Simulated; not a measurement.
# P2Ru (Pnnm): band gap by G0W0 on LDA

Wanted: the fundamental gap of P2Ru (Pnnm) with a many-body correction, and what it costs.

Calculated with an electronic-structure code; LDA, then G0W0 on it, plane waves, PAW.

Most raw output is cut from this account.

## Step 1: Set-up

It takes space group Pnnm (No. 58, orthorhombic). Conventional cell: a = 5.117 Å, b = 5.891 Å, c = 2.871 Å, α = 90.00°, β = 90.00°, γ = 90.00°. Nearest to P lie 1 P at 2.23 Å and 3 Ru at 2.35 to 2.37 Å. Nearest to Ru lie 6 P at 2.35 to 2.37 Å. Farther neighbours are not listed.

Coordinates:

```cif
data_structure
_symmetry_space_group_name_H-M 'P 1'
_symmetry_Int_Tables_number 1
_cell_length_a 5.1169
_cell_length_b 5.8915
_cell_length_c 2.8709
_cell_angle_alpha 90.000
_cell_angle_beta 90.000
_cell_angle_gamma 90.000
_cell_volume 86.55
loop_
_atom_site_label
_atom_site_type_symbol
_atom_site_fract_x
_atom_site_fract_y
_atom_site_fract_z
_atom_site_occupancy
P1 P 0.16170 0.37270 0.00000 1
P2 P 0.83830 0.62730 0.00000 1
P3 P 0.66170 0.12730 0.50000 1
P4 P 0.33830 0.87270 0.50000 1
Ru5 Ru 0.00000 0.00000 0.00000 1
Ru6 Ru 0.50000 0.50000 0.50000 1
```

The cell and positions come from the Crystallography Open Database and are kept as given unless a step says otherwise.

## Step 2: The LDA band structure

The cheap functional maps the bands first; the places of the edges decide which points the dearer methods must see.

This step: DFT, LDA, plane waves, PAW; PAW set soft_1.

Input file input.yaml:

```yaml
crystal:
  lattice:
    - [5.1169, 0.0, 0.0]
    - [0.0, 5.8915, 0.0]
    - [0.0, 0.0, 2.8709]
  atoms:
    - { symbol: P, position: [0.1617, 0.3727, 0.0] }
    - { symbol: P, position: [0.8383, 0.6273, 0.0] }
    - { symbol: P, position: [0.6617, 0.1273, 0.5] }
    - { symbol: P, position: [0.3383, 0.8727, 0.5] }
    - { symbol: Ru, position: [0.0, 0.0, 0.0] }
    - { symbol: Ru, position: [0.5, 0.5, 0.5] }
kpoints:
  mp_grid: { grid: [4, 4, 8] }
  band_path:
    path:
      - [[0.0, 0.0, 0.0], [0.5, 0.0, 0.0], [0.5, 0.5, 0.0], [0.0, 0.5, 0.0], [0.0, 0.0, 0.0], [0.0, 0.0, 0.5], [0.5, 0.0, 0.5], [0.5, 0.5, 0.5], [0.0, 0.5, 0.5], [0.0, 0.0, 0.5]]
      - [[0.5, 0.0, 0.0], [0.5, 0.0, 0.5]]
      - [[0.0, 0.5, 0.0], [0.0, 0.5, 0.5]]
      - [[0.5, 0.5, 0.0], [0.5, 0.5, 0.5]]
    npoints: 10
hamiltonian:
  xc: lda
  pseudopotentials: { kind: paw, paw: { folder: soft_1 }, xc_functional: pbe }
scf:
  occupations: { method: fermi_dirac, width: 0.02 }
  n_extra_bands: 6
output:
  eigenvalues: true
```

Launch:

```
$ dft run input.yaml --threads 24 --pin off --max-ram 82944MiB --backend cuda --events-out ev --progress --plain --runs-dir out --devices 1 --max-vram 78GiB
```

It took 1.3 s on 1 × NVIDIA GB200 (shared by 2 runs) with 24 threads of Arm Neoverse V2, shared host; peak memory 1.1 GiB.

This step gave:

```yaml
filled_bands: 26
gap: 0.4555 eV
valence_top_at: T
conduction_bottom_at: k = (0.000, 0.000, 0.250)
least_direct_gap: 0.9482 eV
```

The gap is indirect, with the least direct gap 0.49 eV higher.

Electronic bands along the path, in eV, zero at the top of the highest nominally filled band:

| point | band 23 | band 24 | band 25 | band 26 | band 27 | band 28 | band 29 | band 30 |
| --- | --- | --- | --- | --- | --- | --- | --- | --- |
| Γ | -1.22 | -0.84 | -0.54 | -0.27 | 1.56 | 3.07 | 3.45 | 3.95 |
| halfway | -1.01 | -0.87 | -0.59 | -0.36 | 2.28 | 3.10 | 3.61 | 4.31 |
| X | -1.05 | -1.05 | -0.52 | -0.52 | 3.81 | 3.81 | 3.86 | 3.86 |
| halfway | -1.04 | -1.04 | -0.46 | -0.46 | 3.23 | 3.23 | 3.95 | 3.95 |
| S | -0.50 | -0.50 | -0.40 | -0.40 | 2.62 | 2.62 | 4.10 | 4.10 |
| halfway | -0.98 | -0.98 | -0.50 | -0.50 | 2.91 | 2.91 | 3.19 | 3.19 |
| Y | -0.62 | -0.62 | -0.62 | -0.62 | 2.76 | 2.76 | 3.06 | 3.06 |
| halfway | -1.14 | -0.83 | -0.59 | -0.45 | 2.00 | 3.10 | 3.23 | 3.57 |
| Γ | -1.22 | -0.84 | -0.54 | -0.27 | 1.56 | 3.07 | 3.45 | 3.95 |
| halfway | -1.38 | -1.31 | -1.06 | -0.88 | 0.46 | 0.80 | 3.11 | 3.18 |
| Z | -1.09 | -1.09 | -0.90 | -0.90 | 1.16 | 1.16 | 3.02 | 3.02 |
| halfway | -1.66 | -1.66 | -1.11 | -1.11 | 1.68 | 1.68 | 3.05 | 3.05 |
| U | -2.08 | -2.08 | -1.24 | -1.24 | 2.04 | 2.04 | 3.31 | 3.31 |
| halfway | -1.59 | -1.59 | -0.73 | -0.73 | 1.84 | 1.84 | 2.93 | 2.93 |
| R | -1.54 | -1.54 | -0.29 | -0.29 | 1.54 | 1.54 | 2.70 | 2.70 |
| halfway | -1.57 | -1.57 | -0.53 | -0.53 | 1.43 | 1.43 | 2.65 | 2.65 |
| T | -1.95 | -1.95 | 0.00 | 0.00 | 1.33 | 1.33 | 1.92 | 1.92 |
| halfway | -1.35 | -1.35 | -1.05 | -1.05 | 1.26 | 1.26 | 2.62 | 2.62 |
| Z | -1.09 | -1.09 | -0.90 | -0.90 | 1.16 | 1.16 | 3.02 | 3.02 |
| jump to X | -1.05 | -1.05 | -0.52 | -0.52 | 3.81 | 3.81 | 3.86 | 3.86 |
| halfway | -1.55 | -1.55 | -1.22 | -1.22 | 1.85 | 1.85 | 2.90 | 2.90 |
| U | -2.08 | -2.08 | -1.24 | -1.24 | 2.04 | 2.04 | 3.31 | 3.31 |
| jump to Y | -0.62 | -0.62 | -0.62 | -0.62 | 2.76 | 2.76 | 3.06 | 3.06 |
| halfway | -1.47 | -1.47 | -0.25 | -0.25 | 1.10 | 1.10 | 3.35 | 3.35 |
| T | -1.95 | -1.95 | 0.00 | 0.00 | 1.33 | 1.33 | 1.92 | 1.92 |
| jump to S | -0.50 | -0.50 | -0.40 | -0.40 | 2.62 | 2.62 | 4.10 | 4.10 |

## Step 3: One-shot GW

Now the one-shot GW correction: screening in the RPA, then the self-energy of the levels asked for. This step takes PAW set soft_1 files.

This step: G0W0 on LDA, plane waves, PAW; PAW set soft_1.

input.yaml, the sections that differ from step 2:

```yaml
kpoints:
  mp_grid: { grid: [4, 4, 6] }
scf:
  occupations: { method: fixed }
gw:
  n_empty_bands: 555
  ecut_chi: 200.0
  qp_bands: [v2, c2]
  qp_kpoints: band_edges
  screening: { model: contour_deformation }
# crystal, hamiltonian: as in step 2
# output: removed
```

Wall time 29 s (1 × NVIDIA GB200 (shared by 2 runs) with 24 threads); peak memory 3.7 GiB.

Numbers from this step:

```
bands summed                                 : 581
RPA ε∞ on this mesh (eigenvalues)            : 17.23, 21.31, 22.17
plane waves in the screening matrix          : 549
q-points in the mesh                         : 96
G0W0 gap on the mesh                         : 0.8948 eV
k of the valence top                         : 0, 0, 0
k of the conduction bottom                   : 0, 0, 0.1667
starting gap on the mesh                     : 0.5418 eV
Z at the valence top                         : 0.7188
Z at the conduction bottom                   : 0.7516
least direct G0W0 gap on the computed points : 1.358 eV
```

The gap on the mesh goes from 0.54 eV to 0.89 eV, a correction of +0.35 eV, though a band edge has moved to another state. The start differs from the 0.46 eV found before because this mesh misses an edge.

Limits: finite bands, cutoff and mesh; no spin polarisation; d states lean on the start; no spin-orbit coupling; coarse k mesh. v1 is the top filled band, c1 the lowest empty one. The levels before and after the correction (eV, zero at the valence-band top of each column):

|  | conduction bottom | valence top |
| --- | --- | --- |
| Kohn-Sham | 0.54 | 0.00 |
| G0W0 | 0.89 | 0.00 |

|  | level | occupation | energy (eV) |
| --- | --- | --- | --- |
| Kohn-Sham | Γ v2 | 2 | -0.541 |
| Kohn-Sham | Γ v1 | 2 | -0.277 |
| Kohn-Sham | Γ c1 | 0 | 1.562 |
| Kohn-Sham | Γ c2 | 0 | 3.072 |
| Kohn-Sham | (0 0 0.167) v2 | 2 | -1.155 |
| Kohn-Sham | (0 0 0.167) v1 | 2 | -0.687 |
| Kohn-Sham | (0 0 0.167) c1 | 0 | 0.542 |
| Kohn-Sham | (0 0 0.167) c2 | 0 | 1.416 |
| G0W0 | Γ v2 | 2 | -0.278 |
| G0W0 | Γ v1 | 2 | 0.000 |
| G0W0 | Γ c1 | 0 | 1.725 |
| G0W0 | Γ c2 | 0 | 3.292 |
| G0W0 | (0 0 0.167) v2 | 2 | -0.922 |
| G0W0 | (0 0 0.167) v1 | 2 | -0.503 |
| G0W0 | (0 0 0.167) c1 | 0 | 0.895 |
| G0W0 | (0 0 0.167) c2 | 0 | 1.662 |

Mean over the mesh in bins of 0.25 1/Å. The static inverse dielectric function, diagonal by length of q+G:

length of q+G (Å⁻¹), static inverse dielectric function, diagonal and a bar:
```
     0.31      0.072 
     0.52      0.101 #
     0.76      0.150 ###
     1.01      0.206 ####
     1.25      0.271 #######
     1.50      0.339 #########
     1.75      0.406 ###########
     1.99      0.472 #############
     2.25      0.538 ###############
     2.50      0.596 #################
     2.75      0.649 ###################
     3.01      0.695 #####################
     3.25      0.735 ######################
     3.50      0.770 #######################
     3.75      0.803 ########################
     4.01      0.833 #########################
     4.25      0.859 ##########################
     4.50      0.882 ###########################
     4.75      0.901 ###########################
     5.00      0.917 ############################
     5.25      0.930 ############################
     5.50      0.941 #############################
     5.75      0.950 #############################
     6.00      0.958 #############################
     6.25      0.965 #############################
     6.50      0.971 ##############################
     6.75      0.976 ##############################
     7.00      0.980 ##############################
     7.19      0.982 ##############################
```

The parts of the quasiparticle energy at the two band edges (eV; QP = start + Σx + Σc − Vxc):

| run | edge | start | Σx | Σc | Vxc | Z | QP |
| --- | --- | --- | --- | --- | --- | --- | --- |
| G0W0 | valence top | 13.31 | -27.48 | 3.27 | -24.43 | 0.72 | 13.53 |
| G0W0 | conduction bottom | 14.13 | -15.96 | -3.07 | -19.33 | 0.75 | 14.43 |

 Where G0W0 reorders the edges (G0W0), the two states listed lie further apart at the start than the starting gap.

## Step 4: What spin-orbit coupling does to the gap

Spin-orbit coupling can split or shift the edges; a non-collinear run measures by how much.

This step: DFT, LDA with spin-orbit coupling, plane waves, PAW; PAW set soft_1.

Input file input.yaml:

```yaml
crystal:
  lattice:
    - [5.1169, 0.0, 0.0]
    - [0.0, 5.8915, 0.0]
    - [0.0, 0.0, 2.8709]
  atoms:
    - { symbol: P, position: [0.1617, 0.3727, 0.0] }
    - { symbol: P, position: [0.8383, 0.6273, 0.0] }
    - { symbol: P, position: [0.6617, 0.1273, 0.5] }
    - { symbol: P, position: [0.3383, 0.8727, 0.5] }
    - { symbol: Ru, position: [0.0, 0.0, 0.0] }
    - { symbol: Ru, position: [0.5, 0.5, 0.5] }
kpoints:
  mp_grid: { grid: [4, 4, 8] }
  band_path:
    path:
      - [0.0, 0.0, 0.0]
      - [0.5, 0.0, 0.0]
      - [0.5, 0.5, 0.0]
      - [0.0, 0.5, 0.0]
      - [0.0, 0.0, 0.5]
      - [0.5, 0.0, 0.5]
      - [0.5, 0.5, 0.5]
      - [0.0, 0.5, 0.5]
      - [0.0, 0.0, 0.25]
      - [0.0, 0.25, 0.25]
    npoints: 1
hamiltonian:
  xc: lda
  pseudopotentials: { kind: paw_fr, paw: { folder: soft_1 }, xc_functional: pbe }
scf:
  occupations: { method: fermi_dirac, width: 0.02 }
  n_extra_bands: 12
magnetization:
  noncollinear: true
  spin_orbit: true
output:
  eigenvalues: true
```

Elapsed: 1.8 s, on 1 × NVIDIA GB200 (shared by 2 runs) with 24 threads; peak memory 1.1 GiB; 11 s of CPU time.

This step gave:

* gap: 0.4478 eV
* valence top at: T
* conduction bottom at: k = (0.000, 0.000, 0.250)
* least direct gap: 0.9411 eV

The gap stands −0.01 eV against LDA.

With spin-orbit coupling the LDA gap goes from 0.456 eV to 0.448 eV, a change of −0.008 eV, read at the same corners and edge points and on the mesh. Added to the G0W0 gap, 0.895 eV, it gives 0.887 eV.

## Step 5: Summary of results

```yaml
lda_gap: 0.46 eV, indirect
g0w0_gap_on_the_mesh: 0.89 eV, from k = Γ to k = (0.000, 0.000, 0.167)
with_the_spin_orbit_change: 0.89 eV
gw_settings: 4×4×6 mesh, 555 empty bands, screening to 200 eV, PAW set soft_1 files
known_limits: not at the basis limit; no spin polarisation; d states lean on the start; coarse k mesh
```

**Reading.** The correction moves the gap on the mesh from 0.54 eV to 0.89 eV (+0.35 eV). The two states that bound the G0W0 gap shift by +0.22 and +0.30 eV on the run's own scale. G0W0 reorders the edges: its gap runs from Γ to (0.000, 0.000, 0.167), states that lie 0.82 eV apart in LDA. Like for like they move by +0.08 eV; the correction varies over the zone, so a rigid shift is only rough here. Z is 0.72 and 0.75 at the edges, as usual for well-defined quasiparticles. The GW step took 29 s, about 22 times the 1.3 s of the LDA step. The run is at finite bands, cutoff and mesh; with a second rung (284 bands and 120 eV gave 0.88 eV, 581 bands and 200 eV 0.89 eV), a line in one over the bands estimates the limit at 0.91 eV on this mesh. The 4×4×6 mesh is coarse for this cell (its supercell is 17 Å along the shortest edge). The RPA ε∞ on it, from the LDA start, is 17.23, 21.31 and 22.17; such meshes misread the long-range screening, most where the gap is narrow. The runs have no spin polarisation. For a closed low-spin shell that is the natural state; where a d or f shell is open it is a constraint, and the gap is then not the crystal's own. With d states at the gap, one-shot GW leans hard on its start.

[Paths, hosts, dates, memory and timing lines, banners, echoed tables and standing remarks are left out of the program output.]

[Logs are printed without paths, hosts, clocks, repeated set-up lines and the standing remarks that a program may print on its own settings, such as how far it seeks lower states.]

[Runs of the session that timed out or met a known fault of the program may be left out.]

[Cells called generated may have been cut or substituted from an entry of the Crystallography Open Database or the Materials Project.]

[Hosts, paths, dates, database ids (printed as entryN), source tags and the programs' standing remarks are cut or masked in the printed files.]
